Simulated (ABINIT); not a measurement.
# BN (R3m): G0W0 in ABINIT against the exchange cutoff, part 2 of 2

Wanted: the cheapest exchange cutoff that holds the gap of BN (R3m).

ABINIT 10.8.3; LDA and many-body steps on it, plane waves. Known limits of the many-body steps: not at the basis limit.

So far. Step 2 (Screening, 6×6×6 mesh, 12 bands, screening to 106.1 eV): Local fields lower ε∞ by 7 %.

## (5) 14.4 Ha

Level of this step: G0W0 on LDA, plane waves, norm-conserving pseudopotentials (ABINIT).

The self-energy is evaluated for the states that the input lists, and the levels follow from it, in one-shot runs by the linearised quasiparticle equation.

File run.abi:

```
acell 3*1.0 Angstrom
rprim 
  1.251121783212 0.722335498301 3.372934403305
  -1.251121783212 0.722335498301 3.372934403305
  -0.000000000000 -1.444670996678 3.372934403289
ntypat 2
znucl 5 7
natom 2
typat 1 2
xred 
  0.999671200000 0.999671200000 0.999671200000
  0.332761800000 0.332761800000 0.332761800000
pp_dirpath "pseudos"
pseudos "B.upf, N.upf"
ecut 36
ngkpt 6 6 6
nshiftk 1
shiftk 0 0 0
kptopt 1
chksymbreak 0
istwfk *1
occopt 1
irdwfk 1
optdriver 4
nband 12
gwcalctyp 0
ecutsigx 14.4
symsigma 1
nkptgw 3
kptgw 
  -0.3333333333 0.3333333333 0.0000000000
  0.5000000000 0.5000000000 0.0000000000
  0.0000000000 0.0000000000 0.0000000000
bdgw 
  3 6
  3 6
  3 7
ecuteps 3.9
irdscr 1
ppmodel 1
indata_prefix "in"
outdata_prefix "out"
tmpdata_prefix "tmp"
```

Started as:

```sh
$ OMP_NUM_THREADS=1 mpirun -n 4 abinit run.abi > log
```

What it wrote:

```text
.Version 10.8.3 of ABINIT. v10.8.2 released Aug 2026.

 Symmetries : space group R3 m (#160); Bravais hR (rhombohedral)
[... echo of the input left out ...]
== DATASET  1 ==================================================================
-   mpi_nproc: 4, omp_nthreads: 1 (-1 if OMP is not activated)

--- !DatasetInfo
iteration_state: {dtset: 1, }
dimensions: {natom: 2, nkpt: 32, mband: 12, nsppol: 1, nspinor: 1, nspden: 1, mpw: 1289, }
cutoff_energies: {ecut:  36.0, pawecutdg:  -1.0, }
[...]
Band     E0 <VxcDFT>   SigX SigC(E0)      Z dSigC/dE  Sig(E)    E-E0       E
[...]
6  14.067 -14.384  -7.366  -3.529   0.838  -0.193 -11.460   2.924  16.991
        7  14.067 -14.384  -7.366  -3.529   0.838  -0.193 -11.460   2.924  16.991

== END DATASET(S) ==============================================================
================================================================================

 -outvars: echo values of variables after computation  --------
           etotal      0.0000000000E+00
            nband          12
             nkpt          32
          spgroup         160
 [... the other variables as echoed above ...]

 Calculation completed.
```

It took 2.3 s on 4 MPI ranks of Arm Neoverse V2, shared host; peak memory 0.15 GiB; 9 s of CPU time.

This step gave:

```yaml
g0w0_gap_on_the_points_computed: 5.813 eV
starting_gap_on_the_mesh: 4.132 eV
k_of_the_valence_top: -0.3333, 0.3333, 0
k_of_the_conduction_bottom: 0.5, 0.5, 0
least_direct_g0w0_gap_on_the_computed_points: 6.376 eV
```

The gap on the mesh goes from 4.13 eV to 5.81 eV, a correction of +1.68 eV.

## (6) 25.2 Ha

Changes to run.abi since step 5:

```diff
@@ -26,3 +26,3 @@
 gwcalctyp 0
-ecutsigx 14.4
+ecutsigx 25.2
 symsigma 1
```

What it wrote:

```text
.Version 10.8.3 of ABINIT. v10.8.2 released Aug 2026.

 Symmetries : space group R3 m (#160); Bravais hR (rhombohedral)
[... echo of the input left out ...]
== DATASET  1 ==================================================================
-   mpi_nproc: 4, omp_nthreads: 1 (-1 if OMP is not activated)

--- !DatasetInfo
iteration_state: {dtset: 1, }
dimensions: {natom: 2, nkpt: 32, mband: 12, nsppol: 1, nspinor: 1, nspden: 1, mpw: 1289, }
cutoff_energies: {ecut:  36.0, pawecutdg:  -1.0, }
[...]
Band     E0 <VxcDFT>   SigX SigC(E0)      Z dSigC/dE  Sig(E)    E-E0       E
[...]
6  14.067 -14.384  -7.392  -3.529   0.838  -0.193 -11.482   2.902  16.969
        7  14.067 -14.384  -7.392  -3.529   0.838  -0.193 -11.482   2.902  16.969

== END DATASET(S) ==============================================================
================================================================================

 -outvars: echo values of variables after computation  --------
           etotal      0.0000000000E+00
            nband          12
             nkpt          32
          spgroup         160
 [... the other variables as echoed above ...]

 Calculation completed.
```

The job ended after 2.6 s (4 MPI ranks; peak memory 0.15 GiB; 10 s of CPU time).

Numbers from this step:

- G0W0 gap on the points computed: 5.859 eV
- starting gap on the mesh: 4.132 eV
- k of the valence top: -0.3333, 0.3333, 0
- k of the conduction bottom: 0.5, 0.5, 0
- least direct G0W0 gap on the computed points: 6.427 eV

Against the run before, the gap moves by +0.046 eV.

## (7) 36 Ha

Changes to run.abi since step 6:

```diff
@@ -26,3 +26,3 @@
 gwcalctyp 0
-ecutsigx 25.2
+ecutsigx 36
 symsigma 1
```

What it wrote:

```text
.Version 10.8.3 of ABINIT. v10.8.2 released Aug 2026.

 Symmetries : space group R3 m (#160); Bravais hR (rhombohedral)
[... echo of the input left out ...]
== DATASET  1 ==================================================================
-   mpi_nproc: 4, omp_nthreads: 1 (-1 if OMP is not activated)

--- !DatasetInfo
iteration_state: {dtset: 1, }
dimensions: {natom: 2, nkpt: 32, mband: 12, nsppol: 1, nspinor: 1, nspden: 1, mpw: 1289, }
cutoff_energies: {ecut:  36.0, pawecutdg:  -1.0, }
[...]
Band     E0 <VxcDFT>   SigX SigC(E0)      Z dSigC/dE  Sig(E)    E-E0       E
[...]
6  14.067 -14.384  -7.395  -3.529   0.838  -0.193 -11.484   2.900  16.967
        7  14.067 -14.384  -7.395  -3.529   0.838  -0.193 -11.484   2.900  16.967

== END DATASET(S) ==============================================================
================================================================================

 -outvars: echo values of variables after computation  --------
           etotal      0.0000000000E+00
            nband          12
             nkpt          32
          spgroup         160
 [... the other variables as echoed above ...]

 Calculation completed.
```

The job ended after 3.2 s (4 MPI ranks; peak memory 0.42 GiB; 13 s of CPU time).

Numbers from this step:

- G0W0 gap on the points computed: 5.865 eV
- starting gap on the mesh: 4.132 eV
- k of the valence top: -0.3333, 0.3333, 0
- k of the conduction bottom: 0.5, 0.5, 0
- least direct G0W0 gap on the computed points: 6.433 eV

Against the run before, the gap moves by +0.006 eV.

## (8) The runs together

Times are wall times on 4 MPI ranks of Arm Neoverse V2, shared host, good to a factor of about two. A run's time includes the screening step that it read.

```csv
run,mesh,bands,screening cutoff (eV),DFT gap (eV),gap on the mesh (eV),direct (eV),ε∞ used,time
3.6 Ha,6×6×6,12,106.1,4.132,4.905,5.408,3.87,8.5 s
7.2 Ha,6×6×6,12,106.1,4.132,5.580,6.120,3.87,8.7 s
14.4 Ha,6×6×6,12,106.1,4.132,5.813,6.376,3.87,8.8 s
25.2 Ha,6×6×6,12,106.1,4.132,5.859,6.427,3.87,9 s
36 Ha,6×6×6,12,106.1,4.132,5.865,6.433,3.87,9.6 s
```

## (9) Summary of results

| Quantity | Value |
| --- | --- |
| 3.6 Ha | 4.905 eV |
| 7.2 Ha | 5.580 eV |
| 14.4 Ha | 5.813 eV |
| 25.2 Ha | 5.859 eV |
| 36 Ha | 5.865 eV |
| known limits | not at the basis limit |

The setting moved: exchange cutoff. From 3.6 Ha to 36 Ha the gap moves by +0.96 eV. It holds to 0.03 eV from 25.2 Ha on. Bands and screening cutoff are coupled, so a series along one setting does not show full convergence. Below the screening cutoff the correlation part is cut too. Bands and cutoff are finite, so the gap is not at the basis limit. The miss can reach some tenths of an eV and take either sign; the mesh is an error of its own. In the G0W0 runs levels were corrected at 3 k points alone, so a gap called «on the mesh» is the least over those, and an edge elsewhere would be missed.

[Paths, hosts, dates, memory and timing lines, banners, echoed tables and standing remarks are left out of the program output.]

[Logs are printed without paths, hosts, clocks, repeated set-up lines and the standing remarks that a program may print on its own settings, such as how far it seeks lower states.]

[Runs of the session that timed out or met a known fault of the program may be left out.]

[Hosts, paths, dates, database ids (printed as entryN), source tags and the programs' standing remarks are cut or masked in the printed files.]

[G0W0 gaps are taken among the corrected bands and points alone; a level outside them can change the order at an edge.]

[Where the unnamed code stands beside ABINIT at settings called matched, ABINIT's density can come from a denser mesh and the files from another edition; pairs whose starting gaps differed by over 0.03 eV were left out, so agreement reads better than it is.]
